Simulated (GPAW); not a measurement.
Planning a run of GPAW 26.7.0 on GaP (P6_3mc). The input:

```python
import json
import numpy as np
from gpaw.mpi import world
from gpaw.response.g0w0 import G0W0

gw = G0W0('full.gpw',
    filename='gw',
    kpts=[0],
    bands=(6, 10),
    ecut=60,
    nbands=85,
    integrate_gamma='WS',
    ppa=True,
    xc='rALDA',
    fxc_mode='GWG')
gw.calculate()
res = {mode: {k: v for k, v in r.items() if k != 'sigma_eskwn'}
       for mode, r in gw.all_results.items()}

if world.rank == 0:
    with open('result.json', 'w') as f:
        json.dump(res, f, default=lambda x: x.tolist())
```

```sh
mpirun -n 8 gpaw python run.py
```

The stored states that it reads are on a 3×3×2 mesh. The structure is hexagonal, space group P6_3mc (No. 186). Conventional cell: a = 3.842 Å, b = 3.842 Å, c = 6.333 Å, α = 90.00°, β = 90.00°, γ = 120.00°. Ga has 4 P at 2.36 to 2.37 Å nearest. P has 4 Ga at 2.36 to 2.37 Å nearest. Farther neighbours are not listed.

Estimate wall time and host memory on 8 MPI ranks of AMD EPYC 7R43, shared host.

It took 22 s; on shared hardware allow 11 s to 45 s. Peak host memory was 4.2 GiB.

The screening grows as filled bands × empty bands × pairs of k points, times the square of the screening basis for the matrix.

[Paths, hosts, dates, memory and timing lines, banners, echoed tables and standing remarks are left out of the program output.]

[Logs are printed without paths, hosts, clocks, repeated set-up lines and the standing remarks that a program may print on its own settings, such as how far it seeks lower states.]

[Runs of the session that timed out or met a known fault of the program may be left out.]

[Hosts, paths, dates, database ids (printed as entryN), source tags and the programs' standing remarks are cut or masked in the printed files.]
